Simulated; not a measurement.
# Angle-resolved view of the (110) face of bcc Ta (6-atom slab), part 2 of 3

Wanted: the bands by layer, the work function or ionisation potential, and valence spectra of the (110) face of bcc Ta (6-atom slab). Spin–orbit coupling is left out of the bands unless a step names it.

DFT, PBEsol, plane-wave PAW, default files, scalar-relativistic.

So far, work function, upper face (eV): step 2 (relaxation) 4.81.

### Step 3. Layer-resolved bands, DOS and potential

This is the main run. States are solved along the surface zone's path and weighed by where they lie along the normal, since photoemission sees the top layers.

input.yaml

```yaml
crystal:
  lattice:
    - [2.8601008575, 0.0, 0.0]
    - [-3.81346781, 2.6965289483, 0.0]
    - [0.0, 0.0, 24.6763128564]
  atoms:
    - { symbol: Ta, position: [1.0, 1.0, 0.7299215449] }
    - { symbol: Ta, position: [1.0, 0.5, 0.6405974694] }
    - { symbol: Ta, position: [1.0, 1.0, 0.547317899] }
    - { symbol: Ta, position: [1.0, 0.5, 0.452682101] }
    - { symbol: Ta, position: [1.0, 1.0, 0.3594025306] }
    - { symbol: Ta, position: [1.0, 0.5, 0.2700784551] }
kpoints:
  mp_grid: { grid: [22, 22, 1] }
scf:
  occupations: { method: fermi_dirac, width: 0.05 }
  n_extra_bands: 8
hamiltonian:
  xc: pbesol
  pseudopotentials: { kind: paw }
output:
  forces: true
  write_potential: true
  volumetric_format: []
  efg: { contact_densities: true }
  dos:
    projected: true
    de: 0.05
    e_range: [-30, 12]
    method: { smearing: { sigma: 0.15, scheme: gaussian } }
  eigenstates:
    kpoints:
      - [0.5, 0.0, 0.0]
      - [0.45833333, 0.0, 0.0]
      - [0.41666667, 0.0, 0.0]
      - [0.375, 0.0, 0.0]
      - [0.33333333, 0.0, 0.0]
      - [0.29166667, 0.0, 0.0]
      # [... 32 more points ...]
      - [0.05, 0.05, 0.0]
      - [0.025, 0.025, 0.0]
    e_range: [-8.0, 4.0]
    unfold:
      supercell_matrix: [[1, 0, 0], [0, 1, 0], [0, 0, 1]]
      layers:
        axis: 3
        edges: [0.10798, 0.406042, 0.406142, 0.593858, 0.593958, 0.89202]
```

Run with:

```
dft run input.yaml --threads 4 --pin off --max-ram 10240MiB --backend cpu --events-out ev --progress --plain --runs-dir out
```

Numbers of over 12 decimals in the logs are rounded to 6 here.

Log:

```text
[...]
Ta: output.efg is read without spin–orbit coupling, which moves field gradients at and beside such atoms by some per cent and up to a factor of two; PAW files take it under magnetization.noncollinear and magnetization.spin_orbit
[...]
Crystal: 6 atoms, lattice volume = 190.312 Å³
Basis set: ecut = 420 eV, 3733 PW (Γ), exchange–correlation on 40×64×360 points (8 copies of the dense FFT grid, shifted against one another)
Bands: 47, of which v1, the nominal top of the filled ones, is band 39 counted from 1 (38 counted from 0)
Symmetry: 8 space group operations
[...]
k-points: 133 of 484
[...]
SCF iter   1: F=—  HF=-58836.655030 eV  |F-HF|=—  |Δ(HF+E_count)|=         —  Δρ=1.05e-2  dr2=9.10e0  ethr=1.77e-3  ⟨swp⟩=8.5  Hψ=29267  notcnv=0  defer=19
[...]
SCF iter   8: F=-58836.504460 eV  HF=-58836.504460 eV  |F-HF|=2.17e-8  |Δ(HF+E_count)|=   3.93e-8  Δρ=1.66e-6  dr2=3.10e-8  ethr=1.28e-10  ⟨swp⟩=21.0  Hψ=55253  notcnv=0
SCF 1 converged in 8 iterations: F = -58836.504460 eV  dr2 = 3.10e-8
[...]
NSCF: frozen V_eff on 40 k-points
[...]
SCF converged after 8 iterations
Free energy (F): -58836.504460 eV
[...]
Internal energy: -58836.441248 eV  (E = F + TS)
E sigma→0 (E₀):  -58836.472854 eV
Entropy (-TS):   -0.063212 eV (-10.535 meV/atom)
Fermi energy:    8.579395 eV
[...]
--- Forces (eV/Å), atoms counted from 1 ---
  atom   1  Ta     0.00000000     0.00000000    -0.00998227
  atom   2  Ta     0.00000000    -0.00000000     0.00835698
  atom   3  Ta     0.00000000     0.00000000    -0.16445960
  atom   4  Ta     0.00000000    -0.00000000     0.16445960
  atom   5  Ta     0.00000000     0.00000000    -0.00835698
  atom   6  Ta     0.00000000    -0.00000000     0.00998227
  max |Σ_I F_I| component: 3.47e-17 eV/Å
--- PAW observables at the nuclei: V_zz in 10²¹ V/m², potentials from the cell's mean, atoms counted from 1 ---
  atom   1  Ta V_zz =   -17.733066   η = 0.7390   by run symmetry: allowed
            electrostatic potential = -14488.543702 V   contact ρ = 8144279.962792 e/Å³
  atom   2  Ta V_zz =    +4.461954   η = 0.2755   by run symmetry: allowed
            electrostatic potential = -14489.171687 V   contact ρ = 8144261.815651 e/Å³
  atom   3  Ta V_zz =    +3.521015   η = 0.8048   by run symmetry: allowed
            electrostatic potential = -14489.123284 V   contact ρ = 8144253.592267 e/Å³
  atom   4  Ta V_zz =    +3.521015   η = 0.8048   by run symmetry: allowed
            electrostatic potential = -14489.123284 V   contact ρ = 8144253.592267 e/Å³
  atom   5  Ta V_zz =    +4.461954   η = 0.2755   by run symmetry: allowed
            electrostatic potential = -14489.171687 V   contact ρ = 8144261.815651 e/Å³
  atom   6  Ta V_zz =   -17.733066   η = 0.7390   by run symmetry: allowed
            electrostatic potential = -14488.543702 V   contact ρ = 8144279.962792 e/Å³
--- Band table (eV; the first three rows and the last of 133) ---
  k-point 0: bands = [... 35 lower, 8.2033, 8.8080, 8.8123, 9.0033, 9.2100, 9.2794, 9.2818, 9.6495, ... 4 higher]
  k-point 1: bands = [... 35 lower, 8.2055, 8.7271, 8.8076, 8.9477, 9.1919, 9.2838, 9.2928, 9.5770, ... 4 higher]
  k-point 2: bands = [... 35 lower, 8.2037, 8.5295, 8.7265, 8.8692, 9.0683, 9.2225, 9.3968, 9.4985, ... 4 higher]
  k-point 132: bands = [... 35 lower, 7.5996, 8.8558, 8.9066, 10.3935, 10.5233, 10.6334, 10.7424, 10.8870, ... 4 higher]
```

Run time: 31 s. Hardware: 4 threads of Arm Neoverse V1, shared host; peak memory 1.1 GiB.

In the SCF lines HF is the Harris–Foulkes energy and dr2 the Hartree energy of the density residual, in eV; the loop may stop once dr2 is under the threshold and the program's other checks hold. Hψ counts applications of the Hamiltonian.

This step gave:

```yaml
free_energy: -58836.5045 eV
energy_at_zero_smearing: -58836.4729 eV
smearing_term_ts: 0.06321 eV
fermi_energy: 8.579 eV
zero_of_energy: Fermi level
share_of_occupied_states_in_no_projected_shell: 0.0163 of the occupied states in the window
dos_at_the_fermi_level: 7.668 states/eV/cell
work_function_upper_face: 4.807 eV
work_function_lower_face: 4.807 eV
```

A(k,E), total over k along the path and E. Zero: Fermi level.

Values in eV⁻¹, 12 rows by 16 columns, each cell a mean:
```
1.9 1.4 1.4 2.6 2.8 0.7 2.0 1.0 2.4 1.9 2.1 1.7 2.3 3.0 1.3 1.5
1.5 2.6 2.5 4.6 4.7 1.3 2.3 1.6 2.3 2.7 2.3 1.3 3.6 5.5 1.5 2.3
1.4 2.5 3.5 4.3 4.9 5.5 2.6 3.3 2.9 2.3 4.0 5.1 4.5 4.5 6.0 3.0
2.5 4.5 5.6 3.4 3.1 5.5 3.8 5.8 3.5 2.4 3.9 5.4 4.0 2.6 5.0 4.5
2.0 5.1 4.8 2.3 1.9 2.1 3.5 3.1 3.3 3.3 4.4 3.2 2.4 1.9 2.1 3.1
2.9 4.8 1.7 0.4 0.3 1.2 0.8 1.5 3.6 3.9 3.3 2.1 0.6 0.3 0.9 1.0
5.2 1.7 1.7 0.8 0.6 1.8 2.5 2.6 2.6 3.7 3.4 2.0 1.1 0.3 1.7 2.2
2.0 0.3 1.3 1.7 1.8 1.9 3.7 3.0 1.9 1.4 0.4 1.5 1.6 1.7 1.5 3.5
0.3 0.1 0.9 1.4 1.5 1.5 0.6 0.3 0.5 0.3 0.1 0.9 1.2 1.7 1.5 0.8
0.1 0.1 0.6 1.1 1.1 0.9 0.1 0.1 0.1 0.1 0.1 0.4 1.2 1.1 1.1 0.1
0.1 0.0 0.2 1.0 1.1 0.3 0.1 0.1 0.1 0.1 0.0 0.1 1.0 0.9 0.7 0.1
0.0 0.0 0.1 1.1 1.2 0.1 0.0 0.0 0.0 0.0 0.0 0.0 0.8 1.5 0.2 0.0
```
Columns: k along the path (Å⁻¹) from 0 to 7.16 (not evenly spaced); rows upwards: E (eV) from -7.7 to 1.71.

A(k,E), top over k along the path and E. Zero: Fermi level.

Ten even steps from '_' (0.01 eV⁻¹) to '@' (2.77 eV⁻¹), each cell a mean:
```
::==..__..--::--::--____--..__==--::------::--..------..__::
..::--....::==++++..__::..::__::....::........==++++--__..::
__..==--::..++****..__::--..__::::--::::..__..==****--__::::
::::::++====++++**==..--::--::--====++++**::--++++****..--::
....::::--++======##**------====::::--++==++++++====**##==--
....--****++**++**%%%%--::--**--::::::==**@@**++++++**@@++::
----==****++--::::==**++--++%%==----..--==****==::::--++**--
::====**%%==--======++%%@@%%##==----++****++++========++**@@
..::**##**==::..............::**--::**++--::::::............
::--**--::::________________::--------==----..______________
::==##--::..________....__..::--++++++==--::::________......
++##::::..::______..::::----::--++**++++==::..________::::--
##==__..::....____::::::----==::..::::..--..::..____::..::--
--..____....::__::..::==++==--::::::______::..::__..::..--++
..______..__::--::..::--::..__......______......----....--::
__________....::....::____________________......::::..::..__
__________......__....______________________............____
__________....__....________________________............____
__________......__..__________________________........______
____________..__....__________________________::__....______
____________..::..____________________________..::::________
______________....______________________________....________
```
Columns: k along the path (Å⁻¹) from 0 to 7.16 (not evenly spaced); rows upwards: E (eV) from -7.7 to 1.71.

A(k,E), middle over k along the path and E. Zero: Fermi level.

Ten even steps from '_' (0.01 eV⁻¹) to '@' (2.81 eV⁻¹), each cell a mean:
```
..............::::______--..__..::::--::::......::::..____::
..____..__..--::--____::..::__::....::......__::::--..____..
..____......++%%++____::::..__::::::......__..--##**::__::::
--::..::--==++##**==::--::--::--..::..::--::--++**##**..--::
..::::::--======++%%##------==--::::--::==**++======##%%==--
__::====++==++--==%%##--::--##----::--++++##++++----**%%==::
::--++##****==----==**==::==##**==--::++==++##++----==++**--
--==++##@@**::::::--++%%@@%%**==::--****##**++::::::--==##@@
..--++++==::....__......::....::::::==----::::......__....::
::==**--....________________..------::--::::..______________
--==**==....______..::..__..::==**++++==::..::________::::..
++++----..::______....::----::--++******==......____......--
++==__::::....____::....::::--::....::..==......____::....::
==..____....::..::....--====++::..::..____--..::....::..::==
..______::__::--::..::==--::__..::::______......--::....==--
__________..........::____________________............::..__
__________......__....______________________......__....____
__________..........________________________............____
__________..__..__..____________________________....________
__________..______..__________________________..____::______
____________..__..____________________________..__....______
____________..::..______________________________::::________
```
Columns: k along the path (Å⁻¹) from 0 to 7.16 (not evenly spaced); rows upwards: E (eV) from -7.7 to 1.71.

Peaks of A(k,E) at the labelled points: for each region the eleven nearest the zero at most, each over 6 % of that point's highest, and the highest may be left out; weight and spread sum the levels within three half widths or 0.3 eV, so near peaks share levels. Peaks of the spectral function, the first 40 of 113 rows:

```tsv
point	weight on	E (eV)	A (1/eV)	weight near the peak	rms spread of levels (eV)
(½,0)	total	-4.28	2.948	2	0.224
(½,0)	total	-3.8	7.393	4	0.103
(½,0)	total	-3.34	4.65	5	0.267
(½,0)	total	-3.12	5.337	3	0.12
(½,0)	total	-2.42	2.633	1	0
(½,0)	total	-1.52	2.815	2	0.175
(½,0)	total	-1.16	3.402	3	0.229
(½,0)	total	0.3	4.317	2	0.025
(½,0)	top	-4.28	0.849	0.558	0.224
(½,0)	top	-3.8	2.574	1.47	0.11
(½,0)	top	-3.36	1.754	2.133	0.275
(½,0)	top	-3.12	1.592	0.958	0.125
(½,0)	top	-2.42	0.807	0.303	0
(½,0)	top	-1.52	0.816	0.592	0.175
(½,0)	top	-1	1.288	0.762	0.101
(½,0)	top	0.3	1.261	0.578	0.025
(½,0)	middle	-4.28	1.249	0.883	0.224
(½,0)	middle	-3.8	2.243	1.059	0.068
(½,0)	middle	-3.1	2.187	1.083	0.089
(½,0)	middle	-2.42	1.019	0.394	0
(½,0)	middle	-1.52	1.181	0.814	0.174
(½,0)	middle	-1.18	1.053	0.932	0.211
(½,0)	middle	0.3	1.795	0.843	0.025
Γ	total	-5.18	2.479	1	0
Γ	total	-4.62	3.287	2	0.093
Γ	total	-1.58	3.827	2	0.07
Γ	total	-0.98	2.997	1	0
Γ	total	-0.4	6.408	3	0.053
Γ	total	0.26	6.326	6	0.203
Γ	total	0.68	7.707	6	0.259
Γ	total	1.1	4.604	4	0.227
Γ	total	1.6	2.934	2	0.197
Γ	top	-5.18	0.874	0.353	0
Γ	top	-4.66	1.19	0.648	0.087
Γ	top	-1.54	1.526	0.802	0.069
Γ	top	-0.96	0.822	0.226	0
Γ	top	-0.4	2.487	1.203	0.053
Γ	top	0.26	1.939	1.727	0.202
Γ	top	0.68	2.217	2.027	0.293
Γ	top	1.12	1.894	1.467	0.222
```

The DOS has structure finer than the step of the table below, so its rows give means over 0.5 eV, whole bins alone (the curve runs from -9.57 to 1.43 eV). Peaks (eV: height): total -2.98: 6.59, -1.38: 11.5, -0.47: 10.7; Ta 5d -2.98: 5.57, -1.38: 11.0, -0.47: 9.11; Ta 6s -5.78: 0.808, -4.17: 1.45, -0.47: 1.06; Ta 6p* -2.98: 0.149, -1.38: 0.296, -0.38: 0.542.

* holds the states left over by the projection beside any projected weight of its own. DOS against E, zero at the Fermi level; means over each step; values in states/eV/cell:

```tsv
E (eV)	total	Ta 5d	Ta 6s	Ta 6p*
-8.5	0	0	0	0
-8.0	0.0230	3.5e-5	0.0228	1.7e-4
-7.5	0.196	8.5e-4	0.193	0.00241
-7.0	0.392	0.00635	0.378	0.00828
-6.5	0.480	0.0171	0.449	0.0136
-6.0	0.698	0.0519	0.623	0.0228
-5.5	0.858	0.107	0.721	0.0306
-5.0	1.23	0.278	0.914	0.0425
-4.5	2.45	1.15	1.24	0.0611
-4.0	3.85	2.42	1.35	0.0815
-3.5	4.75	3.57	1.08	0.0983
-3.0	6.18	5.17	0.872	0.137
-2.5	3.68	3.25	0.341	0.0915
-2.0	3.26	3.04	0.136	0.0862
-1.5	9.91	9.48	0.183	0.248
-1.0	8.17	7.59	0.331	0.248
-0.5	9.76	8.39	0.901	0.472
0.0	7.75	6.55	0.695	0.508
0.5	4.99	4.11	0.408	0.473
1.0	3.16	2.52	0.250	0.394
```

Sums over each group's atoms; a table of it gives point samples, which can step over narrow peaks. DOS of the group against E, zero at the Fermi level; 7 of 10 lines; values in states/eV:

```tsv
E (eV)	other layers: Ta 5d	layer 1: Ta 5d	layer 3: Ta 5d	middle: Ta 5d	layer 2: Ta 5d	other layers: Ta 6s	layer 1: Ta 6s
-9.53	0	0	0	0	0	0	0
-9.12	0	0	0	0	0	0	0
-8.72	0	0	0	0	0	0	0
-8.32	0	0	0	0	0	0	0
-7.72	9.5e-5	6.2e-5	1.3e-5	1.3e-5	3.4e-5	0.0308	0.00778
-7.33	6.1e-4	3.7e-4	1.6e-4	1.6e-4	2.4e-4	0.0587	0.0159
-6.92	0.00262	0.00146	0.00109	0.00109	0.00117	0.141	0.0475
-6.53	0.00417	0.00229	0.00269	0.00269	0.00187	0.142	0.0480
-6.12	0.0116	0.00713	0.00739	0.00739	0.00444	0.191	0.0814
-5.72	0.0255	0.0133	0.0163	0.0163	0.0121	0.255	0.114
-5.12	0.0682	0.0341	0.0392	0.0392	0.0341	0.281	0.138
-4.72	0.156	0.0676	0.0864	0.0864	0.0881	0.351	0.172
-4.33	0.545	0.183	0.385	0.385	0.361	0.443	0.207
-3.92	0.863	0.323	0.399	0.399	0.540	0.448	0.234
-3.52	1.15	0.434	0.525	0.525	0.714	0.360	0.201
-3.12	1.84	0.770	0.797	0.797	1.07	0.346	0.216
-2.52	1.03	0.475	0.571	0.571	0.554	0.115	0.0805
-2.12	0.809	0.443	0.363	0.363	0.365	0.0501	0.0385
-1.73	2.16	0.991	0.897	0.897	1.17	0.0639	0.0486
-1.32	3.51	1.70	1.78	1.78	1.81	0.0845	0.0517
-0.93	2.17	1.28	1.16	1.16	0.892	0.129	0.0894
-0.53	2.97	1.88	1.47	1.47	1.09	0.372	0.255
0.07	2.10	1.19	1.06	1.06	0.907	0.250	0.173
0.47	1.49	0.931	0.554	0.554	0.556	0.158	0.118
0.88	0.971	0.616	0.322	0.322	0.355	0.0998	0.0783
1.27	1.02	0.670	0.294	0.294	0.346	0.0915	0.0684
```

This run's widths, added to any smearing of the DOS itself: Gaussian 0.45 eV, Lorentzian 0.1 eV plus 0.03 an eV of depth. Table of intensity by binding energy, zero at the Fermi level; values in % of the maximum within 13 eV:

```tsv
binding energy (eV)	21.2 eV	100 eV	400 eV	1486.7 eV	9251.7 eV
-1.0	1.37	1.40	1.41	1.39	1.47
-0.5	3.86	3.95	3.95	3.91	4.12
0.0	42.3	43.3	43.2	42.8	45.2
0.5	89.3	91.9	91.0	89.9	94.4
1.0	88.1	89.2	88.5	88.1	89.3
1.5	94.1	94.0	94.0	94.1	94.0
2.0	43.1	43.7	43.4	43.2	43.8
2.5	39.5	39.9	40.4	40.1	42.3
3.0	51.8	52.7	53.9	53.3	58.3
3.5	39.8	41.1	42.7	41.8	48.8
4.0	26.6	28.1	30.2	29.1	37.7
4.5	13.8	15.3	17.2	16.2	24.3
5.0	5.04	6.40	7.72	6.86	13.3
5.5	2.33	3.44	4.49	3.78	8.99
6.0	1.29	2.22	3.07	2.49	6.80
6.5	0.741	1.44	2.09	1.65	4.94
7.0	0.473	1.01	1.51	1.18	3.71
7.5	0.322	0.618	0.910	0.722	2.16
8.0	0.241	0.343	0.445	0.380	0.879
8.5	0.194	0.230	0.265	0.242	0.415
9.0	0.162	0.183	0.204	0.190	0.292
9.5	0.138	0.152	0.167	0.157	0.229
```

Maxima picked by a test of local sharpness, so broad peaks and shoulders can be missing; peaks within 0.45 eV of a curve's cut are left out. Valence peaks, by row:

```tsv
photon energy (eV)	binding energy (eV)	height (% of the maximum within 13 eV)	main shell	its share (%)
21.2	3	51.99	Ta 5d	99.79
21.2	1.35	100	Ta 5d	99.86
21.2	0.55	89.73	Ta 5d	99.73
100	3	52.86	Ta 5d	97.21
100	1.35	100	Ta 5d	99.42
100	0.55	92.44	Ta 5d	98.25
400	3	54.11	Ta 5d	95.08
400	1.35	100	Ta 5d	99.01
400	0.55	91.45	Ta 5d	96.94
1487	3	53.48	Ta 5d	96.61
1487	1.35	100	Ta 5d	99.3
1487	0.55	90.35	Ta 5d	97.85
9252	3.05	58.7	Ta 5d	85.85
9252	1.35	100	Ta 5d	97.09
9252	0.5	94.74	Ta 5d	90.96
```

The planar mean, electrostatic potential oscillates, so the rows of the table below give means over windows of 2.26 Å about each position, cut where the curve ends. Its maxima inside the range that stand out by 2 % of the span (Å: eV): 7.8: -2.50, 10.0: -1.53, 12.3: -1.21, 14.7: -1.53, 16.9: -2.50. Its minima: 6.7: -19.6, 8.9: -19.5, 11.1: -19.3, 13.6: -19.3, 15.8: -19.5, 18.0: -19.6.

From the Fermi level. The planar mean, electrostatic potential by z; means over each step:

```tsv
z (Å)	planar mean, electrostatic potential (eV)
1.13	4.81
3.39	4.72
5.65	-4.93
7.91	-11.0
10.17	-9.97
12.43	-9.63
14.69	-9.97
16.95	-11.0
19.21	-3.00
21.47	4.75
23.73	4.81
```

(Part 2 of 3 ends here.)

[Logs are printed without paths, hosts, clocks, repeated set-up lines and the standing remarks that a program may print on its own settings, such as how far it seeks lower states.]

[Hosts, paths, dates, database ids (printed as entryN), source tags and the programs' standing remarks are cut or masked in the printed files.]

[Maps of the electrostatic potential energy from the program leave out the sawtooth potential of an applied field or a dipole correction, so their vacuum need not be flat; work functions include it.]
